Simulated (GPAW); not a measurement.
# Magnetic state of Mn2Ga2S5 from several starts, part 2 of 2

Does Mn2Ga2S5 prefer parallel or opposed moments, or none?

GPAW 26.7.0; PBE with U = 4 eV on Mn d; plane waves with GPAW's PAW setups, scalar-relativistic.

So far. Step 2 (Start 1: ferro ++): After 14 cycles the largest moment stands at 4.46 μB.

## 3. Run 2 (antiferro +-)

Another pattern of signs weighs the neighbour shells otherwise.

File order2.py:

```python
import json
import numpy as np
from ase import Atoms
from ase.parallel import paropen, parprint
from gpaw import GPAW

atoms = Atoms(['Mn', 'Mn', 'Ga', 'Ga', 'S', 'S', 'S', 'S', 'S'],
    cell=[[3.72795449, 0.0, 0.0],
         [-1.86397725, 3.22850329, 0.0],
         [0.0, 0.0, 15.333456]],
    scaled_positions=[[0.33333333, 0.66666667, 0.401899],
         [0.66666667, 0.33333333, 0.598101],
         [0.33333333, 0.66666667, 0.828604],
         [0.66666667, 0.33333333, 0.171396],
         [0.0, 0.0, 0.5],
         [0.33333333, 0.66666667, 0.68311],
         [0.66666667, 0.33333333, 0.31689],
         [0.33333333, 0.66666667, 0.105892],
         [0.66666667, 0.33333333, 0.894108]],
    pbc=True,
    magmoms=[4.5, -4.5, 0.0, 0.0, 0.0, 0.0, 0.0, 0.0, 0.0])
atoms.calc = GPAW(mode={'name': 'pw', 'ecut': 550},
    xc='PBE',
    kpts={'size': (8, 8, 2), 'gamma': True},
    occupations={'name': 'fermi-dirac', 'width': 0.02},
    convergence={'density': 1e-05, 'energy': 1e-05},
    maxiter=200,
    setups={'Mn': ':d,4.0'},
    txt='order2.txt')
e = atoms.get_potential_energy(force_consistent=True)
res = {'free_energy': e, 'energy_sigma0': atoms.get_potential_energy(), 'fermi_energy': atoms.calc.get_fermi_level()}
res['moments'] = atoms.get_magnetic_moments().tolist()
res['total'] = atoms.get_magnetic_moment()
parprint('site moments (muB):', np.round(res['moments'], 3))
parprint(f"total moment: {res['total']:.3f} muB")
parprint(f'free energy: {e:.6f} eV')
atoms.calc.write('order2.gpw')
with paropen('results.json', 'w') as f:
    json.dump(res, f)
```

On the command line:

```bash
$ OMP_NUM_THREADS=1 mpirun -n 2 gpaw python order2.py > order2.log
```

The log of the run:

```text
site moments (muB): [ 4.427 -4.427 -0.014  0.014  0.    -0.031  0.031  0.012 -0.012]
total moment: 0.000 muB
free energy: -50.052609 eV

--- order2.txt ---
Input parameters:
  mode=PW(ecut=550),
  convergence={'density': 1e-05, 'energy': 1e-05},
  kpts=MonkhorstPack(size=(8, 8, 2), gamma=True),
  maxiter=200,
  occupations=Occupations(name='fermi-dirac', width=0.02),
  setups={'Mn': ':d,4.0'},
  xc=XC(name='PBE')

Diagonalizing LCAO Hamiltonian
Converting LCAO to pw mode

            S
        Ga

        S

            Mn

       SMn

            S

            Ga
        S

Atoms  # Å, Bohr magnetons
|   | symbol |         x |        y |         z |    initial magnetic moments |
|---|--------|-----------|----------|-----------|-----------------------------|
| 0 |     Mn | -0.000000 | 2.152336 |  6.162501 | ( 0.0000,  0.0000,  4.5000) |
| 1 |     Mn |  1.863977 | 1.076168 |  9.170955 | ( 0.0000,  0.0000, -4.5000) |
| 2 |     Ga | -0.000000 | 2.152336 | 12.705363 | ( 0.0000,  0.0000,  0.0000) |
| 3 |     Ga |  1.863977 | 1.076168 |  2.628093 | ( 0.0000,  0.0000,  0.0000) |
| 4 |      S |  0.000000 | 0.000000 |  7.666728 | ( 0.0000,  0.0000,  0.0000) |
| 5 |      S | -0.000000 | 2.152336 | 10.474437 | ( 0.0000,  0.0000,  0.0000) |
| 6 |      S |  1.863977 | 1.076168 |  4.859019 | ( 0.0000,  0.0000,  0.0000) |
| 7 |      S | -0.000000 | 2.152336 |  1.623690 | ( 0.0000,  0.0000,  0.0000) |
| 8 |      S |  1.863977 | 1.076168 | 13.709766 | ( 0.0000,  0.0000,  0.0000) |

Unit cell  # Å
| periodic |         x |        y |         z |   lengths |     angles |
|----------|-----------|----------|-----------|-----------|------------|
|      yes |  3.727954 | 0.000000 |  0.000000 |  3.727954 |  90.000000 |
|      yes | -1.863977 | 3.228503 |  0.000000 |  3.727954 |  90.000000 |
|      yes |  0.000000 | 0.000000 | 15.333456 | 15.333456 | 120.000000 |

Number of symmetries: 2

BZ-sampling:
  Number of BZ points: 128
  Number of IBZ points: 42

  Monkhorst-Pack size: [8, 8, 2]
  Monkhorst-Pack shift: [0.0625, 0.0625, 0.25]

Plane wave coefficients: 5432
Cutoff: 550.0 eV

Spin-components: 2 (collinear spins)
Bands:           44
Projectors:      47
Spin-degeneracy: 1
Datatype:        complex128

Parallelization:
  kpt:    2
  domain: 1
  band:   1

Density:
  Valence electrons: 66.0
  Components: 2
  Grid points: [21 21 84]
  Charge: 0.0  # |e|

Potential:
  Grid points: [21 21 84]

[... setups left out ...]
Reference energy: -223085.618691  # eV

eigensolver:
  PPCG
  Converge bands: occupied
  niter=2

density mixing:
  MSR1-Mixer
  Pratt-step length: 0.05
  Maximum mixing coefficient: 0.75
  Old densities: 10
  SVD Regularization: 0.005
  Good broyden scale: 1.0
  Trust region scale: 1.0
  Backstep threshold: 4.0
  History deletion threshold: 6.0
  Fourier metric: weight=20.0, sigma=0.015

occupation numbers:
  Fermi-Dirac:
    width: 0.0200  # eV

poisson solver:
  ecut: 4400.0  # eV

xc functional:
  name: PBE with 2 nearest neighbor stencil

convergence criteria:
- Maximum integral of absolute [dens]ity change: 1e-05 electrons / valence electron
- Maximum [total energy] change in last 3 cyles: 1e-05 eV / valence electron
- Maximum integral of absolute [eigenst]ate change: 4e-08 eV^2 / valence electron
maximum number of iterations: 200

SCF iterations
|iter     |      energy | eigst |  dens |  magmom |
|---------|-------------|-------|-------|---------|
|iter:   1|  -50.981189 | +0.17 |       |  +0.0000|
|iter:   2|  -50.779191 | -1.20 | -0.97 |  +0.0000|
|iter:   3|  -50.204527 | -1.05 | -1.02 |  +0.0000|
|iter:   4|  -50.106627 | -1.55 | -1.37 |  -0.0000|
|iter:   5|  -50.124814 | -1.47 | -1.66 |  +0.0000|
|iter:   6|  -50.051963 | -1.85 | -1.90 |  +0.0000|
|iter:   7|  -50.052594 | -3.21 | -2.20 |  +0.0000|
|iter:   8|  -50.052558c| -4.29 | -2.88 |  +0.0000|
|iter:   9|  -50.052604c| -5.13 | -3.20 |  +0.0000|
|iter:  10|  -50.052608c| -5.94 | -3.64 |  +0.0000|
|iter:  11|  -50.052609c| -6.54 | -4.09 |  +0.0000|
|iter:  12|  -50.052609c| -7.30 | -4.50 |  +0.0000|
|iter:  13|  -50.052609c| -7.66c| -4.90 |  -0.0000|
|iter:  14|  -50.052609c| -7.96c| -5.43c|  +0.0000|

Converged in 14 steps
Energy contributions relative to reference atoms: (reference = -223085.618691)

Energy contributions:
  Kinetic:          96.464333
  Coulomb:         -84.131367
  Zero:              0.586877
  External:          0.000000
  Xc:              -62.972452
  Entropy:          -0.000000
  Spinorbit:         0.000000
  ----------------------------
  Free energy:     -50.052609
  Extrapolated:    -50.052609

dipole moment: (-5.972443, -10.344574, -0.000218)  # |e|*Ang

Total magnetic moment: (0.000000, 0.000000, 0.000000)

Local magnetic moments
|        x |        y |         z |
|----------|----------|-----------|
| 0.000000 | 0.000000 |  4.427157 |  # Mn   0
| 0.000000 | 0.000000 | -4.427157 |  # Mn   1
| 0.000000 | 0.000000 | -0.013748 |  # Ga   2
| 0.000000 | 0.000000 |  0.013748 |  # Ga   3
| 0.000000 | 0.000000 |  0.000000 |  # S    4
| 0.000000 | 0.000000 | -0.031192 |  # S    5
| 0.000000 | 0.000000 |  0.031192 |  # S    6
| 0.000000 | 0.000000 |  0.011958 |  # S    7
| 0.000000 | 0.000000 | -0.011958 |  # S    8

Fermi level: 5.328
Eigenvalues  # (at kpt = [0.000, 0.000, 0.000])
| band index |      eig [eV] | occ [0-1] |      eig [eV] | occ [0-1] |
|------------|---------------|-----------|---------------|-----------|
|          0 |       -75.657 |     1.000 |       -75.657 |     1.000 |
|        ... |               |           |               |           |
|         25 |         2.536 |     1.000 |         2.536 |     1.000 |
|         26 |         3.420 |     1.000 |         3.420 |     1.000 |
|         27 |         3.420 |     1.000 |         3.420 |     1.000 |
|         28 |         3.718 |     1.000 |         3.718 |     1.000 |
|         29 |         4.305 |     1.000 |         4.305 |     1.000 |
|         30 |         4.305 |     1.000 |         4.305 |     1.000 |
|         31 |         5.074 |     1.000 |         5.074 |     1.000 |
|         32 |         5.074 |     1.000 |         5.074 |     1.000 |
|         33 |         5.552 |     0.000 |         5.552 |     0.000 |
|         34 |         6.060 |     0.000 |         6.060 |     0.000 |
|         35 |         8.458 |     0.000 |         8.458 |     0.000 |
|         36 |         8.645 |     0.000 |         8.645 |     0.000 |
|         37 |         8.646 |     0.000 |         8.646 |     0.000 |
|         38 |         8.821 |     0.000 |         8.821 |     0.000 |
|         39 |         9.012 |     0.000 |         9.012 |     0.000 |
|         40 |         9.014 |     0.000 |         9.014 |     0.000 |
|        ... |               |           |               |           |
|         43 |         9.889 |     0.000 |         9.889 |     0.000 |

Gap: 0.478 eV
Transition (v -> c):
  (s=0, k=1, n=32, [0.00, 0.00, 0.50]) -> (s=0, k=0, n=33, [0.00, 0.00, 0.00])
Direct/indirect transitions are different
Direct gap: 0.478 eV
Transition at: (s=0, k=0, n=32, [0.00, 0.00, 0.00])
```

Wall time 3.9 min (2 MPI ranks of Arm Neoverse V2, shared host); peak memory 0.91 GiB; 7.7 min of CPU time.

Spin moment in the augmentation sphere by atom:

```csv
atom,spin moment in the augmentation sphere (μB)
Mn1,4.43
Mn2,-4.43
Ga3,-0.01
Ga4,0.01
S5,0.00
S6,-0.03
S7,0.03
S8,0.01
S9,-0.01
```

Read from the output:

| Property | Result |
| --- | --- |
| magnetization | 0 μB |
| final state | antiferromagnetic |

It lies 23.8 meV a seeded atom under the first start, and its largest moment is 4.43 μB against 4.46 μB.

## 4. Start 3: no spin polarisation

This run holds no moments, which gives a state to set the others against.

nospin.py is the script of step 3 with these lines changed:

```diff
@@ -19,4 +19,3 @@
          [0.66666667, 0.33333333, 0.894108]],
-    pbc=True,
-    magmoms=[4.5, -4.5, 0.0, 0.0, 0.0, 0.0, 0.0, 0.0, 0.0])
+    pbc=True)
 atoms.calc = GPAW(mode={'name': 'pw', 'ecut': 550},
@@ -28,11 +27,7 @@
     setups={'Mn': ':d,4.0'},
-    txt='order2.txt')
+    txt='nospin.txt')
 e = atoms.get_potential_energy(force_consistent=True)
 res = {'free_energy': e, 'energy_sigma0': atoms.get_potential_energy(), 'fermi_energy': atoms.calc.get_fermi_level()}
-res['moments'] = atoms.get_magnetic_moments().tolist()
-res['total'] = atoms.get_magnetic_moment()
-parprint('site moments (muB):', np.round(res['moments'], 3))
-parprint(f"total moment: {res['total']:.3f} muB")
 parprint(f'free energy: {e:.6f} eV')
-atoms.calc.write('order2.gpw')
+atoms.calc.write('nospin.gpw')
 with paropen('results.json', 'w') as f:
```

On the command line:

```bash
$ OMP_NUM_THREADS=1 mpirun -n 2 gpaw python nospin.py > nospin.log
```

The log of the run:

```text
free energy: -41.286737 eV

--- nospin.txt ---
Input parameters:
  mode=PW(ecut=550),
  convergence={'density': 1e-05, 'energy': 1e-05},
  kpts=MonkhorstPack(size=(8, 8, 2), gamma=True),
  maxiter=200,
  occupations=Occupations(name='fermi-dirac', width=0.02),
  setups={'Mn': ':d,4.0'},
  xc=XC(name='PBE')

Diagonalizing LCAO Hamiltonian
Converting LCAO to pw mode

            S
        Ga

        S

            Mn

[...]
|        ... |               |           |
|         25 |         3.557 |     2.000 |
|         26 |         3.564 |     2.000 |
|         27 |         3.645 |     2.000 |
|         28 |         3.692 |     2.000 |
[...]
|         38 |         8.232 |     0.000 |
|         39 |         8.350 |     0.000 |
|         40 |         8.764 |     0.000 |
|        ... |               |           |
|         43 |         9.627 |     0.000 |

No gap
No difference between direct/indirect transitions

[key lines of the parts left out:]
Free energy:     -41.286737
Converged in 51 steps
dipole moment: (-5.971150, -10.342336, -0.000218)  # |e|*Ang
Fermi level: 5.323
```

Elapsed: 7.6 min, on 2 MPI ranks; peak memory 0.68 GiB.

Numbers from this step:

- final state: non-magnetic (no spin polarisation)

It lies 4359 meV a seeded atom over the first start.

## 5. Ranking

These are free energies at a smearing of 0.02 eV, so its entropy term is in the differences. They are divided by the number of seeded atoms, so that cells of unlike size compare.

Orders:

```csv
start,final state,typed order kept,energy over the lowest (meV a seeded atom),largest site moment (μB),net moment (μB a primitive cell),mesh matched,CPU time (s)
ferro ++,ferromagnetic,yes,23.83,4.465,9.998,yes,520
antiferro +-,antiferromagnetic,yes,0,4.427,0,yes,463
no spin polarisation,non-magnetic,-,4383,0,0,yes,906.5
```

## 6. Results

* lowest state found: antiferromagnetic (typed antiferro +-)
* largest site moment: 4.43 μB
* next state: ferromagnetic, 23.8 meV a seeded atom higher
* run without spin seeds, over the lowest: 4383 meV a seeded atom

In words: The lowest state found is antiferromagnetic, reached from the start antiferro +-, with moments up to 4.43 μB. The next state costs 24 meV a seeded atom. Under a U a spinless open shell is left with part-filled orbitals, which the U penalises, so its energy is no clean measure of what the moments gain. This is the lowest of 3 finished starts, no proof of the ground state.

[Logs and program files are shortened in this print: banners, set-up blocks, solver, clock and traceback lines can be left out without a mark of their own.]

[Logs are printed without paths, hosts, clocks, repeated set-up lines and the standing remarks that a program may print on its own settings, such as how far it seeks lower states.]

[Hosts, paths, dates, database ids (printed as entryN), source tags and the programs' standing remarks are cut or masked in the printed files.]

[Where a cell is said to come from a database of computed structures, the database is the Materials Project.]
